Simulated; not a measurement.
**H_i (bond centre, by P) (−1) in a 54-atom cell of GaP (F-43m)**

One charge state (−1) of a hydrogen interstitial in GaP (F-43m), run in a cell of 54 host atoms with 1 H put in.

Method: plane-wave PAW DFT, r2SCAN and HSE06; relaxation and single points of a defect supercell at fixed charge in a uniform background.

### Step 1. Starting point

The cell holds 55 atoms: 27 Ga, 27 P and 1 H. Its edges and angles: a = 11.565 Å, b = 11.565 Å, c = 11.565 Å, α = 60.0°, β = 60.0°, γ = 60.0°. It derives from GaP (space group F-43m). Nearest the centre at fractional (0.625, 0.625, 0.292): H55 at 0.00 Å, Ga51 at 1.18 Å, P26 at 1.18 Å, P28 at 2.97 Å, Ga49 at 2.97 Å, P44 at 2.97 Å, P32 at 2.97 Å, Ga45 at 2.97 Å. The cell carries charge −1.

Structure file:

```xyz
55
Lattice="0.0000 8.1774 8.1774 8.1774 0.0000 8.1774 8.1774 8.1774 0.0000" Properties=species:S:1:pos:R:3 pbc="T T T"
Ga    0.0000    0.0000    0.0000
P     4.0887    4.0887    4.0887
Ga    2.7258    2.7258    0.0000
P     6.8145    6.8145    4.0887
Ga    5.4517    5.4517    0.0000
P     9.5404    9.5404    4.0887
Ga    2.7258    0.0000    2.7258
P     6.8145    4.0887    6.8145
Ga    5.4516    2.7258    2.7258
P     9.5403    6.8145    6.8145
Ga    8.1774    5.4517    2.7258
P    12.2662    9.5404    6.8145
Ga    5.4517    0.0000    5.4517
P     9.5404    4.0887    9.5404
Ga    8.1774    2.7258    5.4517
P    12.2662    6.8145    9.5404
Ga   10.9033    5.4517    5.4517
P    14.9920    9.5404    9.5404
Ga    0.0000    2.7258    2.7258
P     4.0887    6.8145    6.8145
Ga    2.7258    5.4516    2.7258
P     6.8145    9.5403    6.8145
Ga    5.4517    8.1774    2.7258
P     9.5404   12.2662    6.8145
Ga    2.7258    2.7258    5.4516
P     6.8145    6.8145    9.5403
Ga    5.4516    5.4516    5.4516
P     9.5403    9.5403    9.5403
Ga    8.1774    8.1774    5.4516
P    12.2662   12.2662    9.5403
Ga    5.4517    2.7258    8.1774
P     9.5404    6.8145   12.2662
Ga    8.1774    5.4516    8.1774
P    12.2662    9.5403   12.2662
Ga   10.9033    8.1774    8.1774
P    14.9920   12.2662   12.2662
Ga    0.0000    5.4517    5.4517
P     4.0887    9.5404    9.5404
Ga    2.7258    8.1774    5.4517
P     6.8145   12.2662    9.5404
Ga    5.4517   10.9033    5.4517
P     9.5404   14.9920    9.5404
Ga    2.7258    5.4517    8.1774
P     6.8145    9.5404   12.2662
Ga    5.4516    8.1774    8.1774
P     9.5403   12.2662   12.2662
Ga    8.1774   10.9033    8.1774
P    12.2662   14.9920   12.2662
Ga    5.4517    5.4517   10.9033
P     9.5404    9.5404   14.9920
Ga    8.1774    8.1774   10.9033
P    12.2662   12.2662   14.9920
Ga   10.9033   10.9033   10.9033
P    14.9920   14.9920   14.9920
H     7.4960    7.4960   10.2218
```

Known beforehand: the electronic dielectric constant, 10.68, and the static one, 12.72, computed on the host (DFPT, PBEsol).

The cell's shortest repeat is 11.6 Å.

### Step 2. Relaxing the atoms, r2SCAN

Random displacements of about 0.05 Å break the site symmetry at the start, so that the relaxation can reach a distorted minimum if there is one. Forces are taken on a 2×2×2 shifted mesh. The cell holds 1 electron more than the neutral one, with a uniform background that keeps it neutral on the whole.

The input, qm1.relax/input.yaml:

```yaml
crystal:
  lattice:
    - [0.0, 2.7258125, 2.7258125]
    - [2.7258125, 0.0, 2.7258125]
    - [2.7258125, 2.7258125, 0.0]
  atoms:
    - { symbol: Ga, position: [0.0, 0.0, 0.0] }
    - { symbol: P, position: [0.75, 0.75, 0.75] }
  supercell: [3, 3, 3]
  defects: [{ interstitial: { symbol: H, position: [0.625, 0.625, 0.291667] } }]
total_charge: -1
basis:
  ecutwfc: 500
  xc_grid: 2
hamiltonian:
  xc: r2scan
  pseudopotentials: { kind: paw, paw: { folder: soft_1 } }
kpoints:
  mp_grid: { grid: [2, 2, 2], shift: [0.5, 0.5, 0.5] }
scf:
  occupations: { method: fixed }
  max_iter: 60
output:
  forces: true
  charged_corrections:
    epsilon: 10.68
    static_epsilon: 12.72
    defect_position: [0.625, 0.625, 0.291667]
relax:
  f_tol: 0.02
  max_steps: 60
  random_displacement: { amplitude: 0.05, seed: 172 }
checkpoint:
  write: "../qm1.relax.run"
  compress: false
  write_wavefunctions: true
  write_every: 100000
```

The run is started by

```
$ dft run input.yaml --threads 32 --pin off --max-ram 84787MiB --backend cuda --events-out ev --progress --plain --runs-dir out --max-vram 78GiB
```

Numbers of over 12 decimals in the logs are rounded to 6 here.

The log of the run:

```text
[... repeated set-up lines and file paths are left out, and long positions are rounded to six places ...]
Engine: dft, aarch64-unknown-linux-gnu
Pseudopotentials: kind: paw
Pseudopotential: Ga, paw, valence charge 13, recommended cutoff 500 eV (meta_gga), soft_1/Ga.paw
Pseudopotential: P, paw, valence charge 5, recommended cutoff 500 eV (meta_gga), soft_1/P.paw
Pseudopotential: H, paw, valence charge 1, recommended cutoff 500 eV (meta_gga), soft_1/H.paw
Functional definition: r2SCAN
  parameter k0 = 0.174
  parameter k1 = 0.065
  parameter a1 = 4.9479
  exchange = r2scan_x(k0 = k0, k1 = k1, a1 = a1)
  correlation = r2scan_c
[...]
Crystal: 55 atoms, lattice volume = 1093.658 Å³
Basis set: ecut = 500 eV, 27725 PW (Γ), exchange–correlation on 180×180×180 points (8 copies of the dense FFT grid, shifted against one another)
Bands: 299, of which v1, the nominal top of the filled ones, is band 244 counted from 1 (243 counted from 0)
Symmetry: 1 space group operations
k-points: 4 of 8 (time reversal used)
Non-local potential: Ga, projectors of the file, l = 0: 2, l = 1: 2, l = 2: 3, l = 3: 1
Non-local potential: P, projectors of the file, l = 0: 2, l = 1: 2, l = 2: 1
Non-local potential: H, projectors of the file, l = 0: 2, l = 1: 1
PAW form: soft (Blöchl's): semilocal exchange-correlation on the pseudo side does not see the compensation charge
PAW frozen core: Ga, regenerated for the run's functional (the file was generated under x = pbe(κ = 0.804, μ = 0.219515), c = pbe(β = 0.066725))
PAW frozen core: P, regenerated for the run's functional (the file was generated under x = pbe(κ = 0.804, μ = 0.219515), c = pbe(β = 0.066725))
PAW one-centre angular grid: Ga, 590 points (default); XC on 160 Gauss nodes
PAW one-centre angular grid: P, 302 points (default); XC on 160 Gauss nodes
PAW one-centre angular grid: H, 302 points (default); XC on 160 Gauss nodes
Initial density: superposition of atomic densities (chi_scale 0.1, normalization cell, long waves kept (reshape's long-wave potential 0.02 eV rms))
Initial wavefunctions: pseudopotential atomic-orbital guess
[...]
Functional: x = r2scan, c = r2scan; τ floored in thin density (d = 2e-4 eV/Å³)
SCF iter   1: F=—  HF=-122862.876377 eV  |Δ(HF+E_count)|=         —  Δρ=4.70e-2  dr2=1.81e1  dr2_τ=5.65e-1  Hψ=4255
preconditioner: auto → Resta (q_TF=auto, 2.385 Å⁻¹)  ε∞=4.0  [insulator: Δε(μ)=0.062 eV  Ē_g=14.399 eV  n_scr=258 (ndim 8)  ℏωp=24.8 eV  f_vac=0.000  ε∞_Penn≈4.0]
SCF iter   2: F=—  HF=-122862.781341 eV  |Δ(HF+E_count)|=   9.50e-2  Δρ=2.85e-2  dr2=5.81e0  dr2_τ=4.27e-2  Hψ=2097
[...]
SCF iter   9: F=-122863.491893 eV  HF=-122863.491892 eV  |Δ(HF+E_count)|=   7.56e-7  Δρ=1.31e-5  dr2=1.46e-6  dr2_τ=3.18e-8  Hψ=4668
SCF 1 converged in 9 iterations: F = -122863.491893 eV  dr2 = 1.46e-6
  greatest PAW one-centre occupation: 0.994 electrons in one spin orbital (limit 2), on the Ga atom at site 50 (counted from 0), in its partial waves of l = 2
relax step   1: F+E_penalty+E_count = -122863.49189252 eV  Δ(F+E_penalty+E_count) = +0.000e0 eV  max|allowed force component| = 7.485e0 eV/Å  Δτ_max = 0.0000 Å  (9 SCF iters, dr2 threshold 1.00e-5 eV, accepted)
[... the SCF cycles and remarks between the steps are left out from here to the last step ...]
relax step   2: F+E_penalty+E_count = -122866.55589654 eV  Δ(F+E_penalty+E_count) = -3.064e0 eV  max|allowed force component| = 3.712e0 eV/Å  Δτ_max = 0.1651 Å  (6 SCF iters, dr2 threshold 1.00e-4 eV, accepted)
relax step   3: F+E_penalty+E_count = -122867.77406820 eV  Δ(F+E_penalty+E_count) = -1.218e0 eV  max|allowed force component| = 1.423e0 eV/Å  Δτ_max = 0.2000 Å  (6 SCF iters, dr2 threshold 1.00e-4 eV, accepted)
relax step   4: F+E_penalty+E_count = -122868.12544416 eV  Δ(F+E_penalty+E_count) = -3.514e-1 eV  max|allowed force component| = 3.926e-1 eV/Å  Δτ_max = 0.1969 Å  (6 SCF iters, dr2 threshold 1.00e-4 eV, accepted)
relax step   5: F+E_penalty+E_count = -122868.20804008 eV  Δ(F+E_penalty+E_count) = -8.260e-2 eV  max|allowed force component| = 4.937e-1 eV/Å  Δτ_max = 0.2000 Å  (6 SCF iters, dr2 threshold 1.17e-5 eV, accepted)
relax step   6: F+E_penalty+E_count = -122868.25880071 eV  Δ(F+E_penalty+E_count) = -5.076e-2 eV  max|allowed force component| = 6.395e-1 eV/Å  Δτ_max = 0.1457 Å  (6 SCF iters, dr2 threshold 1.85e-5 eV, accepted)
relax step   7: F+E_penalty+E_count = -122868.31669098 eV  Δ(F+E_penalty+E_count) = -5.789e-2 eV  max|allowed force component| = 5.602e-1 eV/Å  Δτ_max = 0.1939 Å  (5 SCF iters, dr2 threshold 1.00e-4 eV, accepted)
relax step   8: F+E_penalty+E_count = -122868.36197105 eV  Δ(F+E_penalty+E_count) = -4.528e-2 eV  max|allowed force component| = 2.670e-1 eV/Å  Δτ_max = 0.1956 Å  (6 SCF iters, dr2 threshold 1.00e-4 eV, accepted)
relax step   9: F+E_penalty+E_count = -122868.38749496 eV  Δ(F+E_penalty+E_count) = -2.552e-2 eV  max|allowed force component| = 8.829e-2 eV/Å  Δτ_max = 0.0699 Å  (5 SCF iters, dr2 threshold 1.62e-5 eV, accepted)
relax step  10: F+E_penalty+E_count = -122868.38931616 eV  Δ(F+E_penalty+E_count) = -1.821e-3 eV  max|allowed force component| = 2.357e-2 eV/Å  Δτ_max = 0.0153 Å  (5 SCF iters, dr2 threshold 8.52e-7 eV, accepted)
[...]
SCF iter   1: F=—  HF=-122868.387872 eV  |Δ(HF+E_count)|=         —  Δρ=1.48e-4  dr2=1.43e-4  dr2_τ=1.93e-4  Hψ=2404
[...]
SCF iter   5: F=-122868.389621 eV  HF=-122868.389621 eV  |Δ(HF+E_count)|=   7.64e-8  Δρ=2.82e-6  dr2=7.22e-8  dr2_τ=8.66e-10  Hψ=4319
SCF 11 converged in 5 iterations: F = -122868.389621 eV  dr2 = 7.22e-8
relax step  11: F+E_penalty+E_count = -122868.38962096 eV  Δ(F+E_penalty+E_count) = -3.048e-4 eV  max|allowed force component| = 3.524e-3 eV/Å  Δτ_max = 0.0112 Å  (5 SCF iters, accepted)
[...]
NSCF: frozen V_eff on 4 k-points
the band table was solved once a step of the walk had ended and its energy, with any forces and stress, was formed, with the checks that follow a solve (6123 applications of the Hamiltonian). They found nothing against the state; [...]
[...]
iter 1 solved again at ethr=1.53e-11 eV; its pass at ethr=3.10e-3 eV (dr2=7.45e-8 eV) is discarded
SCF iter   1: F=—  HF=-122868.389621 eV  |Δ(HF+E_count)|=         —  Δρ=2.82e-6  dr2=7.22e-8  dr2_τ=8.67e-10  Hψ=4297
[...]
SCF iter   2: F=-122868.389621 eV  HF=-122868.389621 eV  |Δ(HF+E_count)|=   7.39e-9  Δρ=1.54e-6  dr2=2.39e-8  dr2_τ=3.03e-10  Hψ=3830
SCF 12 converged in 2 iterations: F = -122868.389621 eV  dr2 = 2.39e-8
[...]
NSCF: frozen V_eff on 4 k-points
the band table was solved once a step of the walk had ended and its energy, with any forces and stress, was formed, with the checks that follow a solve (4354 applications of the Hamiltonian). They found nothing against the state; [...]
SCF converged after 2 iterations
Free energy (F): -122868.389621 eV
Harris-Foulkes:  -122868.389621 eV  (|F-HF|=1.28e-8)
Internal energy: -122868.389621 eV  (E = F + TS)
E sigma→0 (E₀):  -122868.389621 eV
Fermi energy:    8.004055 eV
--- Per-component energies (eV) ---
  E_band       = -1818.493059
  E_kinetic    = 4895.341760
  E_local      = -45353.365653  (includes V_loc(G=0)·N_el)
  E_nonlocal   = -1593.378285
  E_hartree    = 27523.150929
  E_xc         = -3416.830833
  E_vxc        = -3356.153863  (∫ρ·V_xc dr)
  E_paw        = -69469.349449  (= ΣΔE_a)
  E_vpaw       = -11618.309521  (= ΣTr[D̂ρ^β])
  E_aug_tail   = 0.000761  (compensation charges beyond the density's cutoff)
  E_vtau       = 161.067554  (kinetic-family band-sum trace: ∫τ·v_τ [+ j·A + Jᵃ·Aᵃ] dr)
  E_ewald      = -35433.873346
  E_core_change = -20.085504  (= ΣΔE_core)
  E_smearing   = -0.000000  (= −TS)
  E_closure    = 0.000000  (closes the sum)
  E_deformation_potential = -13.489210  (in the stress; not in F)
  Σ components = -122868.389621   (vs F -122868.389621, Δ=0.00e0)
--- Forces (eV/Å), atoms counted from 1 ---
  atom   1  Ga     0.00025130     0.00027101    -0.00001459
  atom   2  P      0.00019214    -0.00027039    -0.00022727
  [... 4 atoms left out ...]
  [... 49 more lines of this table ...]
  max |Σ_I F_I| component: 1.04e-3 eV/Å
--- Charged-cell corrections in eV (Makov–Payne, q = -1.000 e, ε = 12.720) ---
  F (periodic)     = -122868.389621  (uncorrected; the corrections below are reported, never added to it)
  E_corr1          = +0.158677  (monopole, q²α_M/2εL)
  F Makov-Payne    = -122868.230944  (F + E_corr1; no measured alignment; for a localised charge, not one spread in a band: unchecked)
  no potential alignment in this run, which stands beside a crystal: run the host's input off dft write-host-input, and read the two finished runs by dft place-levels (neither reads a slab, a wire or a sheet, whose cell leaves a vacuum)
--- Band table (eV) ---
  k-point 0: bands = ["-8.2946", "-8.2946", "-8.2933", "-8.2895", "-8.2734", "-8.2734", "-8.2678", "-8.2656", "-8.2655", "-8.2569", [... rest cut ...]
  k-point 1: bands = ["-8.2979", "-8.2948", "-8.2933", "-8.2895", "-8.2735", "-8.2730", "-8.2675", "-8.2651", "-8.2640", "-8.2582", [... rest cut ...]
--- Relaxed structure (11 steps of the walk, 11 accepted, 0 SCFs on fresh bases) ---
  F+E_penalty+E_count = -122868.38962096 eV   max|allowed force component| = 3.524e-3 eV/Å
  atoms:
    - { symbol: Ga, position: [0.000888, 0.000545, 0.002316] }
    - { symbol: P, position: [0.250624, 0.250283, 0.251578] }
    [... 4 atoms left out ...]
  [... 49 more lines of this table ...]
```

It took 15 s on 1 × NVIDIA GB200 with 32 threads of Arm Neoverse V2, shared host; peak memory 3.1 GiB; 59 s of CPU time.

The steps of the relaxation:

```csv
step,energy less that of the first step (eV),largest force component (eV/Å)
1,0.0000,7.4846
2,-3.0640,3.7118
3,-4.2822,1.4231
4,-4.6336,0.3926
5,-4.7161,0.4937
6,-4.7669,0.6395
7,-4.8248,0.5602
8,-4.8701,0.2670
9,-4.8956,0.0883
10,-4.8974,0.0236
11,-4.8977,0.0035
```

The atoms that moved most (Å, from the sites as typed, ahead of the random displacement, the mean shift of all atoms taken out):

```csv
atom,dx,dy,dz,length
P26,-0.627,-0.627,-0.627,1.086
H55,-0.129,-0.132,-0.130,0.225
Ga51,0.072,0.071,0.072,0.124
P8,0.031,-0.037,-0.037,0.061
P30,-0.037,-0.037,0.031,0.061
P20,-0.037,0.031,-0.037,0.060
Ga49,-0.034,-0.033,0.019,0.051
Ga33,0.019,-0.033,-0.034,0.051
```

The largest force component ends at 0.0035 eV/Å, within the tolerance of 0.02 eV/Å. The energy fell by 4.90 eV, counted from the randomly displaced start.

Neighbours of H55 at the end:

```csv
atom,distance (Å)
Ga51,1.530
P26,2.041
Ga33,2.876
Ga49,2.877
Ga45,2.878
P32,3.150
P28,3.151
P44,3.151
```

(Continued in part 2 of 2.)

[Logs are printed without paths, hosts, clocks, repeated set-up lines and the standing remarks that a program may print on its own settings, such as how far it seeks lower states.]

[Hosts, paths, dates, database ids (printed as entryN), source tags and the programs' standing remarks are cut or masked in the printed files.]

[A defect's name tells the site on which it was built; relaxed atoms can leave that site.]

[For some hosts the program warned that the k-mesh of the response run may be too coarse for force constants and the static dielectric constant; such warnings are not shown here.]
